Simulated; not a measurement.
# Bands by layer and vacuum level of monolayer CuSi2P3, part 2 of 3

How far below the vacuum do the levels of monolayer CuSi2P3 lie, and where along the normal do they sit?

DFT, PBEsol, plane-wave PAW, default files, scalar-relativistic (the session's first sound run).

So far, work function, upper face (eV): step 3 (relaxation) 4.45.

### 4. Layer-resolved bands, DOS and potential

The main run: bands along the zone's path, the projected DOS and the planar potential.

The input, input.yaml:

```yaml
crystal:
  lattice:
    - [3.63834, 0.0, 0.0]
    - [0.0, 6.441671686, 0.0]
    - [0.0, 0.0, 21.731289717]
  atoms:
    - { symbol: P, position: [0.5, 0.5542220994, 0.6508200581] }
    - { symbol: Cu, position: [0.5, 0.8833909722, 0.6313128795] }
    - { symbol: P, position: [0.0, 0.0613446408, 0.6233002126] }
    - { symbol: Si, position: [0.0, 0.4025865786, 0.6106665738] }
    - { symbol: Cu, position: [0.5, 0.528590349, 0.5376588132] }
    - { symbol: Si, position: [0.0, 0.0208032015, 0.5219654226] }
    - { symbol: P, position: [0.0, 0.6886499256, 0.4961456025] }
    - { symbol: P, position: [0.5, 0.2109014027, 0.4918658179] }
    - { symbol: Si, position: [0.0, 0.7068567447, 0.3938804272] }
    - { symbol: Si, position: [0.5, 0.2061907834, 0.3889088129] }
    - { symbol: P, position: [0.5, 0.8708456121, 0.3492079463] }
    - { symbol: P, position: [0.0, 0.378326844, 0.3479652414] }
kpoints:
  mp_grid: { grid: [10, 6, 1] }
scf:
  occupations: { method: fermi_dirac, width: 0.05 }
  n_extra_bands: 11
hamiltonian:
  xc: pbesol
  pseudopotentials: { kind: paw }
output:
  forces: true
  write_potential: true
  volumetric_format: []
  efg: { contact_densities: true }
  dos:
    projected: true
    de: 0.05
    e_range: [-30, 12]
    method: { smearing: { sigma: 0.15, scheme: gaussian } }
  eigenstates:
    kpoints:
      - [0.5, 0.0, 0.0]
      - [0.45833333, 0.0, 0.0]
      - [0.41666667, 0.0, 0.0]
      - [0.375, 0.0, 0.0]
      - [0.33333333, 0.0, 0.0]
      - [0.29166667, 0.0, 0.0]
      # [... 28 more points ...]
      - [0.5, 0.16666667, 0.0]
      - [0.5, 0.08333333, 0.0]
    e_range: [-8.0, 4.0]
    unfold:
      supercell_matrix: [[1, 0, 0], [0, 1, 0], [0, 0, 1]]
      layers:
        axis: 3
        edges: [0.161058, 0.437696, 0.469732, 0.530268, 0.562304, 0.838942]
efield:
  axis: 3
  dipole_correction: true
```

Launch:

```
dft run input.yaml --threads 4 --pin off --max-ram 8192MiB --backend cpu --events-out ev --progress --plain --runs-dir out
```

Numbers of over 12 decimals in the logs are rounded to 6 here.

Log:

```text
[...]
Crystal: 12 atoms, lattice volume = 509.316 Å³
Basis set: ecut = 420 eV, 9933 PW (Γ), exchange–correlation on 50×90×300 points (8 copies of the dense FFT grid, shifted against one another)
Bands: 53, of which v1, the nominal top of the filled ones, is band 42 counted from 1 (41 counted from 0)
Symmetry: 2 space group operations
[...]
k-points: 24 of 60 (time reversal used)
[...]
SCF iter   1: F=—  HF=-20104.705316 eV  |F-HF|=—  |Δ(HF+E_count)|=         —  Δρ=5.03e-3  dr2=2.33e-1  ethr=1.77e-3  p=0.016 e·Å  D=5.60e-3 V/Å  ΔV_dip=-0.12 eV  dr2_dipole=3.07e-2  V_vac-E_F(+/−)=4.67/4.80 eV  ⟨swp⟩=10.8  Hψ=7446  notcnv=0  defer=30
[...]
SCF iter   9: F=-20104.665538 eV  HF=-20104.665537 eV  |F-HF|=9.61e-7  |Δ(HF+E_count)|=   2.78e-6  Δρ=4.47e-6  dr2=7.04e-8  ethr=1.19e-10  p=0.043 e·Å  D=1.54e-2 V/Å  ΔV_dip=-0.34 eV  dr2_dipole=1.32e-9  V_vac-E_F(+/−)=4.48/4.82 eV  ⟨swp⟩=20.6  Hψ=12927  notcnv=0
SCF 1 converged in 9 iterations: F = -20104.665538 eV  dr2 = 7.04e-8
[...]
efield: sawtooth ramp at fractional position 0.9494 (kept from the solve that this one continues, or follows in the run), width 0.1000; the density the first Hamiltonian is built on has a dipole p = 0.043 e·Å; the dipole correction subtracts the counter field D = 1.54e-2 V/Å, which shifts the + side's vacuum level by -0.34 eV against the − side's; the planar-averaged density in the ramp window peaks in size at 4.0e-6 e/Å³
WARN: The input density's exchange-correlation potential varies sharply where the density is thin. Do not read a vacuum level from v_tot or v_xc, or from such a field of the output density. On a cell that repeats whose density bears no net charge and no dipole along the vacuum's axis use v_es (v_loc + v_h of the components); under efield.dipole_correction with no amplitude use v_es + v_field, which holds any external [...]
SCF converged after 9 iterations
Free energy (F): -20104.665538 eV
[...]
Internal energy: -20104.650343 eV  (E = F + TS)
E sigma→0 (E₀):  -20104.657940 eV
Entropy (-TS):   -0.015195 eV (-1.266 meV/atom)
Fermi energy:    0.853285 eV
Dipole field:    D = 0.015466 V/Å  (p = 0.043531 e·Å, saw-weighted, corrected)
Work function:   Φ+ = 4.4798 eV   Φ− = 4.8159 eV
[...]
--- Forces (eV/Å), atoms counted from 1 ---
  atom   1  P     -0.00000000     0.02775349     0.05570865
  atom   2  Cu     0.00000000    -0.02300000     0.07781729
  atom   3  P     -0.00000000     0.01640569     0.05505013
  atom   4  Si     0.00000000    -0.02284878     0.06739943
  atom   5  Cu    -0.00000000    -0.00026400     0.03228081
  atom   6  Si     0.00000000     0.00914476     0.02602373
  atom   7  P     -0.00000000     0.00746549    -0.01553139
  atom   8  P     -0.00000000    -0.00561743    -0.01299715
  atom   9  Si     0.00000000    -0.00737001    -0.05965980
  atom  10  Si     0.00000000    -0.00660929    -0.05853459
  atom  11  P     -0.00000000     0.00512054    -0.09247327
  atom  12  P     -0.00000000    -0.00016707    -0.07510449
  max |Σ_I F_I| component: 2.07e-5 eV/Å
--- PAW observables at the nuclei: V_zz in 10²¹ V/m², potentials from the cell's mean, atoms counted from 1 ---
  atom   1  P  V_zz =    -7.868027   η = 0.2707   by run symmetry: allowed
            electrostatic potential = -1486.467979 V   contact ρ = 15964.529200 e/Å³
  atom   2  Cu V_zz =    +8.272847   η = 0.3648   by run symmetry: allowed
            electrostatic potential = -3746.000751 V   contact ρ = 147263.266821 e/Å³
  atom   3  P  V_zz =    -6.570510   η = 0.3424   by run symmetry: allowed
            electrostatic potential = -1486.844798 V   contact ρ = 15962.215964 e/Å³
  atom   4  Si V_zz =    +3.831183   η = 0.0469   by run symmetry: allowed
            electrostatic potential = -1350.625490 V   contact ρ = 12762.940112 e/Å³
  atom   5  Cu V_zz =    -1.801329   η = 0.8327   by run symmetry: allowed
            electrostatic potential = -3745.167348 V   contact ρ = 147257.942852 e/Å³
  atom   6  Si V_zz =    -2.225940   η = 0.5651   by run symmetry: allowed
            electrostatic potential = -1350.804531 V   contact ρ = 12761.921094 e/Å³
  atom   7  P  V_zz =    -6.590587   η = 0.1733   by run symmetry: allowed
            electrostatic potential = -1486.565212 V   contact ρ = 15961.951620 e/Å³
  atom   8  P  V_zz =    -3.127595   η = 0.2691   by run symmetry: allowed
            electrostatic potential = -1486.070466 V   contact ρ = 15962.163300 e/Å³
  atom   9  Si V_zz =    -1.555245   η = 0.4003   by run symmetry: allowed
            electrostatic potential = -1350.286876 V   contact ρ = 12761.664911 e/Å³
  atom  10  Si V_zz =    -0.608867   η = 0.4311   by run symmetry: allowed
            electrostatic potential = -1350.233032 V   contact ρ = 12761.508454 e/Å³
  atom  11  P  V_zz =    -7.085884   η = 0.1656   by run symmetry: allowed
            electrostatic potential = -1486.167894 V   contact ρ = 15965.820404 e/Å³
  atom  12  P  V_zz =    -7.513824   η = 0.0450   by run symmetry: allowed
            electrostatic potential = -1486.141851 V   contact ρ = 15965.789062 e/Å³
--- Band table (eV; the first three rows and the last of 24) ---
  k-point 0: bands = [... 38 lower, -0.3185, -0.1128, 0.7684, 1.0792, 1.2766, 1.5899, 1.6058, 1.7475, ... 7 higher]
  k-point 1: bands = [... 38 lower, -0.6534, -0.2774, 0.6608, 1.1291, 1.1497, 1.5678, 1.7755, 2.0120, ... 7 higher]
  k-point 2: bands = [... 38 lower, -0.9634, -0.4745, 0.4864, 0.8841, 1.2239, 1.7467, 1.7752, 1.9936, ... 7 higher]
  k-point 23: bands = [... 38 lower, -1.2130, -1.0375, -0.6732, -0.1464, 0.5255, 1.0111, 1.0438, 2.0232, ... 7 higher]
```

Wall time 51 s (4 threads of Arm Neoverse V2, shared host); peak memory 1.6 GiB.

Numbers from this step:

```yaml
free_energy: -20104.6655 eV
energy_at_zero_smearing: -20104.6579 eV
smearing_term_ts: 0.01519 eV
fermi_energy: 0.8533 eV
zero_of_energy: Fermi level
share_of_occupied_states_in_no_projected_shell: 0.014 of the occupied states in the window
dos_at_the_fermi_level: 1.862 states/eV/cell
work_function_upper_face: 4.480 eV
work_function_lower_face: 4.816 eV
```

A(k,E), total over k along the path and E. Zero: Fermi level.

Ten even steps from '0' (0.1 eV⁻¹) to '9' (8.6 eV⁻¹), each cell a mean:
```
5444333366444335333345636554433323365
4444443354554433100004332333221353344
3344455544211122000044432222233213633
0000000123422232344532013322333335100
0000111222356544445431112242000030000
1111000000144444221000000123433310111
0000000002222222333210000000222221000
0000000122211000111222100000001000000
0000122244433322111123432222222221000
3334444432333242222221234332233334443
5554345532345445433333333456544322345
3345764345666766778655666776777787543
6665546657544566789997555544333334666
7767776675554557776778876667888876667
7777766667789876655556889988888899987
6555445778877776655555545555566666666
6665555455443444456665444556655544566
4444444431000001222223565311000023344
3333332100000000122222101233333333333
0000011111111111022222330000001000000
0001110000111001200000013200000000000
1110011211111123233333331230000000011
```
Columns: k along the path (Å⁻¹) from 0 to 2.70 (not evenly spaced); rows upwards: E (eV) from -7.7 to 2.97.

A(k,E), top over k along the path and E. Zero: Fermi level.

Ten even steps from '_' (0.03 eV⁻¹) to '@' (4.77 eV⁻¹), each cell a mean:
```
::::............==::::::::....::..::::::....--..::--------::::::::::::::::
..................::..........____________::..........::::....::==::......
......................__________________::::....__........::::::__........
__________________..::..........::::::--::______..__......::::::....______
________..............--====----------::............______________________
........____________..----------....________________....______________....
__________________::::________..::------..______________............______
______________::::..____________________::--..____________________________
__________::--::------------::::..____....::--==::::::::::::::::::..______
::------====----::..........::................::----::::::::::::::------::
========--==++--::::..........::::::::::::----------==++====----::..::====
====++####**------====++++++********##**++********######%%%%@@@@@@%%**====
%%%%##++====++++++****++****++**##########++====++======----------++##%%%%
==----------------::::::::::----========++++++++++========++++++++==----==
++****++++++++++++++++++**++==------------====++++++++++++++++++**####**++
====--------==++++**##**********++======----::::::::::--------==------====
------------::::::::::::::::::::::----------::::::::--------::::....::::--
::::::::::....::::..____________..........::--==--::..__________......::::
..........::::__________________..........______..::::::::::::::::::::....
______________........____......__..........::..____________..____________
________________________..______..______________..________________________
__________....................::......................____________________
```
Columns: k along the path (Å⁻¹) from 0 to 2.70 (not evenly spaced); rows upwards: E (eV) from -7.7 to 2.97.

A(k,E), middle over k along the path and E. Zero: Fermi level.

Ten even steps from '0' (0.02 eV⁻¹) to '9' (1.50 eV⁻¹), each cell a mean:
```
5555445676776533222233336664333335355
2223323454322221100002222455422473232
2222332234311110000023321123456413422
0000000012222323222332001111333332000
0000111112333333334431112210000010000
1111000000133333222000000122111100111
0000000001255555443100000001222221000
0000000114511101223441000000001000000
0000122277555522111125422222222221000
2333323652222252111111233222223333332
2222135421111225322222222333332211122
1112552111244445656543454443322333111
2345433324322233566687555443322223332
7778887776665566777776765555677787777
8886666667799987777766678887777789988
8766666778987766655678766778889976788
8898665467555566677766544567766655578
4434445641000011222234688631100135554
4443342000000000223333101246666665544
0001122222111122121111341000001000000
0002211001111101200000003300000000000
3320122211111123133333321141000000123
```
Columns: k along the path (Å⁻¹) from 0 to 2.70 (not evenly spaced); rows upwards: E (eV) from -7.7 to 2.97.

A(k,E), bottom over k along the path and E. Zero: Fermi level.

Values in eV⁻¹, 12 rows by 16 columns, each cell a mean:
```
1.84 1.74 1.24 1.45 1.97 1.86 1.89 0.97 0.96 2.08 1.48 1.04 0.65 0.62 1.07 1.96
0.98 1.33 1.86 2.18 1.45 0.97 1.28 0.81 1.10 1.11 1.39 0.88 0.78 0.75 1.54 1.17
0.09 0.16 0.18 0.26 1.23 1.54 1.05 1.23 0.93 0.25 0.49 1.63 1.07 1.03 1.01 0.08
0.16 0.07 0.04 0.07 0.23 0.60 0.47 0.24 0.14 0.06 0.05 0.18 1.14 1.20 0.19 0.17
0.15 0.17 0.23 0.38 0.29 0.28 0.25 0.30 0.34 0.44 0.36 0.19 0.21 0.24 0.23 0.17
1.30 1.15 0.99 0.96 1.45 2.14 1.58 0.94 0.78 0.67 0.77 1.08 1.08 1.01 0.95 1.24
0.50 0.68 0.94 1.46 1.87 1.37 1.63 1.90 1.88 1.07 0.94 0.79 0.83 0.87 0.85 0.54
0.56 0.84 1.26 1.25 1.13 1.29 1.50 1.17 1.17 1.78 1.32 1.51 1.77 1.76 0.89 0.54
1.09 0.94 0.77 1.09 0.89 0.54 0.52 0.87 0.65 0.76 1.23 1.02 1.05 1.15 1.68 1.16
1.53 1.36 1.32 0.68 0.23 0.22 0.32 0.66 1.05 1.03 0.90 0.68 0.25 0.20 0.62 1.52
0.22 0.36 0.42 0.23 0.15 0.13 0.19 0.49 0.63 0.75 0.49 0.17 0.17 0.17 0.15 0.17
0.38 0.55 0.28 0.26 0.29 0.31 0.45 0.67 0.68 0.69 0.83 0.66 0.03 0.02 0.07 0.24
```
Columns: k along the path (Å⁻¹) from 0 to 2.70 (not evenly spaced); rows upwards: E (eV) from -7.7 to 2.97.

Peaks of A(k,E) at the labelled points: for each region the eleven nearest the zero at most, each over 6 % of that point's highest, and the highest may be left out; weight and spread sum the levels within three half widths or 0.3 eV, so near peaks share levels. Peaks of the spectral function, the first 40 of 175 rows:

```csv
point,weight on,E (eV),A (1/eV),weight near the peak,rms spread of levels (eV)
X,total,-2.8,5.127,2,0.119
X,total,-2.38,5.219,2,0.094
X,total,-2.2,5.443,3,0.186
X,total,-1.92,7.943,3,0.139
X,total,-1.52,4.457,1,0
X,total,0.16,4.072,1,0
X,total,1.74,4.518,2,0.132
X,total,2,4.732,2,0.132
X,total,2.38,5.426,2,0.077
X,total,2.52,5.599,3,0.183
X,total,2.82,8.396,3,0.129
X,top,-2.8,4.093,1.787,0.118
X,top,-2.38,2.321,0.885,0.093
X,top,-2.2,2.55,1.228,0.178
X,top,-1.9,3.964,0.996,0.024
X,top,-1.54,1.695,0.363,0
X,top,0.16,1.73,0.426,0
X,top,1.74,1.187,0.467,0.131
X,top,2,0.986,0.467,0.131
X,top,2.38,1.191,0.416,0.076
X,top,2.52,1.199,0.713,0.191
X,top,2.82,2.543,0.846,0.12
X,middle,-2.8,0.285,0.067,0.11
X,middle,-2.38,0.359,0.136,0.093
X,middle,-2.2,0.428,0.225,0.186
X,middle,-1.9,0.811,0.204,0.025
X,middle,-1.52,0.757,0.178,0
X,middle,0.16,0.72,0.178,0
X,middle,1.74,0.523,0.227,0.132
X,middle,2,0.538,0.227,0.132
X,middle,2.52,0.783,0.358,0.175
X,middle,2.84,1.487,0.713,0.134
X,bottom,-2.8,0.471,0.086,0.055
X,bottom,-2.38,1.936,0.718,0.093
X,bottom,-2.2,1.685,1.213,0.197
X,bottom,-1.94,2.45,0.892,0.131
X,bottom,-1.52,1.426,0.328,0
X,bottom,0.16,0.63,0.15,0
X,bottom,1.74,1.863,0.911,0.131
X,bottom,2,2.349,0.911,0.131
```

The DOS has structure finer than the step of the table below, so its rows give means over 0.5 eV, whole bins alone (the curve runs from -16.1 to 2.73 eV). Peaks (eV: height): total -10.97: 7.14, -7.47: 4.73, -3.67: 14.3; P 3p -7.47: 1.68, -5.08: 4.14, -4.38: 4.82, -1.88: 4.77; Cu 3d -3.67: 8.43, -3.08: 6.30; Si 3p -10.97: 1.89, -7.47: 0.764, -5.08: 2.28; P 3s -10.97: 4.76, -7.47: 0.834.

* holds the states left over by the projection beside any projected weight of its own. DOS against E, zero at the Fermi level; means over each step; 7 of 8 lines; values in states/eV/cell:

```csv
E (eV),total,P 3p,Cu 3d,Si 3p,P 3s,Si 3s,Cu 4p*
-15.0,0,0,0,0,0,0,0
-14.5,0.0771,0.00354,1.0e-4,0.00246,0.0329,0.0277,5.1e-6
-14.0,1.24,0.0765,0.00263,0.0766,0.527,0.427,1.6e-4
-13.5,1.56,0.127,0.00641,0.156,0.670,0.497,3.3e-4
-13.0,2.69,0.238,0.0165,0.323,1.18,0.791,7.2e-4
-12.5,3.46,0.284,0.0373,0.501,1.63,0.894,0.00123
-12.0,4.20,0.284,0.0513,0.730,2.16,0.862,0.0106
-11.5,4.65,0.176,0.0816,1.07,2.70,0.398,0.0265
-11.0,5.77,0.0966,0.105,1.51,3.79,0.109,0.0339
-10.5,0.352,0.00470,0.00356,0.0984,0.240,0.00256,0.00198
-10.0,0,0,0,0,0,0,0
-9.5,0.00299,0.00115,9.1e-5,2.4e-4,1.6e-4,0.00131,3.5e-5
-9.0,0.702,0.260,0.0186,0.0595,0.0474,0.307,0.00803
-8.5,3.64,1.33,0.0678,0.429,0.405,1.35,0.0392
-8.0,3.99,1.41,0.144,0.481,0.635,1.20,0.0400
-7.5,3.80,1.35,0.196,0.576,0.665,0.872,0.0393
-7.0,1.64,0.619,0.100,0.257,0.274,0.314,0.0185
-6.5,2.04,0.883,0.198,0.344,0.228,0.242,0.0226
-6.0,3.87,1.87,0.485,0.901,0.221,0.0927,0.0446
-5.5,6.08,2.83,1.03,1.59,0.212,0.168,0.0717
-5.0,9.05,3.78,2.56,2.00,0.256,0.155,0.101
-4.5,12.2,4.29,5.47,1.72,0.272,0.165,0.126
-4.0,13.5,3.99,7.15,1.77,0.229,0.144,0.139
-3.5,12.1,3.15,6.75,1.63,0.270,0.150,0.139
-3.0,10.7,2.66,6.15,1.15,0.289,0.133,0.155
-2.5,10.0,3.69,4.21,1.13,0.423,0.117,0.208
-2.0,7.56,4.30,1.70,0.777,0.383,0.0755,0.230
-1.5,5.74,3.62,1.16,0.360,0.243,0.0560,0.235
-1.0,3.10,1.91,0.651,0.180,0.140,0.0281,0.153
-0.5,1.39,0.897,0.255,0.0970,0.0479,0.0194,0.0685
0.0,1.86,0.826,0.260,0.361,0.131,0.139,0.132
0.5,3.19,1.04,0.212,0.918,0.282,0.349,0.368
1.0,4.11,1.32,0.149,1.18,0.354,0.518,0.560
1.5,5.19,1.61,0.0835,1.34,0.422,0.746,0.939
2.0,6.45,2.05,0.0855,1.81,0.394,0.696,1.26
```

Sums over each group's atoms; a table of it gives point samples, which can step over narrow peaks. Table of DOS of the group by E, zero at the Fermi level; 7 of 16 lines; values in states/eV:

```csv
E (eV),layer 2: Cu 3d,layer 1: Cu 3d,layer 1: P 3p,layer 3: P 3p,other layers: P 3p,other layers: Si 3p,layer 1: Si 3p
-15,0,0,0,0,0,0,0
-14,8.8e-4,0.00172,0.0305,0.0249,0.0234,0.0363,0.0155
-13,0.00677,0.00884,0.0668,0.0921,0.0752,0.155,0.0549
-12,0.0305,0.0194,0.0713,0.0816,0.142,0.349,0.149
-11,0.0647,0.0581,0.0327,0.0232,0.0454,1.05,0.306
-10,0,0,0,0,0,0,0
-9,0.0126,0.00404,0.126,0.0405,0.0421,0.0157,0.0182
-8,0.101,0.0549,0.421,0.702,0.336,0.220,0.145
-7,0.0802,0.0260,0.152,0.274,0.182,0.104,0.0769
-6,0.315,0.168,0.729,0.983,0.239,0.281,0.337
-5,2.11,0.575,1.21,1.78,1.07,1.16,0.557
-4,4.50,2.60,1.80,0.993,1.18,0.954,0.377
-3,0.962,5.27,0.583,0.680,1.27,0.616,0.285
-2,0.403,1.22,1.17,1.01,2.15,0.300,0.213
-1,0.210,0.373,0.831,0.662,0.195,0.0192,0.0953
0,0.132,0.149,0.505,0.271,0.0831,0.101,0.200
1,0.0998,0.0395,0.496,0.272,0.495,0.623,0.387
2,0.0501,0.0344,0.518,0.574,0.990,1.08,0.270
```

This run's widths, added to any smearing of the DOS itself: Gaussian 0.35 eV, Lorentzian 0.05 eV plus 0.05 an eV of depth. The intensity by binding energy, zero at the Fermi level; values in % of the maximum within 13 eV:

```csv
binding energy (eV),21.2 eV,100 eV,1486.7 eV,2150 eV,8047.8 eV
-1,0.849,0.663,0.777,0.891,0.557
0,9.50,5.03,5.82,6.82,4.31
1,31.9,17.0,18.1,20.2,10.5
2,62.7,41.0,43.5,48.0,25.0
3,83.2,99.2,90.0,90.4,30.3
4,99.5,95.4,97.3,97.7,30.1
5,63.8,42.4,49.2,53.4,26.1
6,29.5,14.5,20.5,25.6,21.2
7,14.7,6.61,15.8,23.1,25.8
8,20.8,8.41,26.3,40.4,47.6
9,7.47,3.16,10.3,16.0,19.0
10,1.96,1.71,7.15,11.5,14.8
11,5.85,8.23,41.5,68.1,90.5
12,-,7.66,39.5,64.8,85.6
13,-,4.91,26.1,43.0,57.1
14,-,2.15,12.1,20.0,26.9
15,-,0.586,2.87,4.68,6.20
16,-,0.299,1.27,2.05,2.65
```

(Continued in part 3 of 3.)

[Logs are printed without paths, hosts, clocks, repeated set-up lines and the standing remarks that a program may print on its own settings, such as how far it seeks lower states.]

[Hosts, paths, dates, database ids (printed as entryN), source tags and the programs' standing remarks are cut or masked in the printed files.]

[Maps of the electrostatic potential energy from the program leave out the sawtooth potential of an applied field or a dipole correction, so their vacuum need not be flat; work functions include it.]
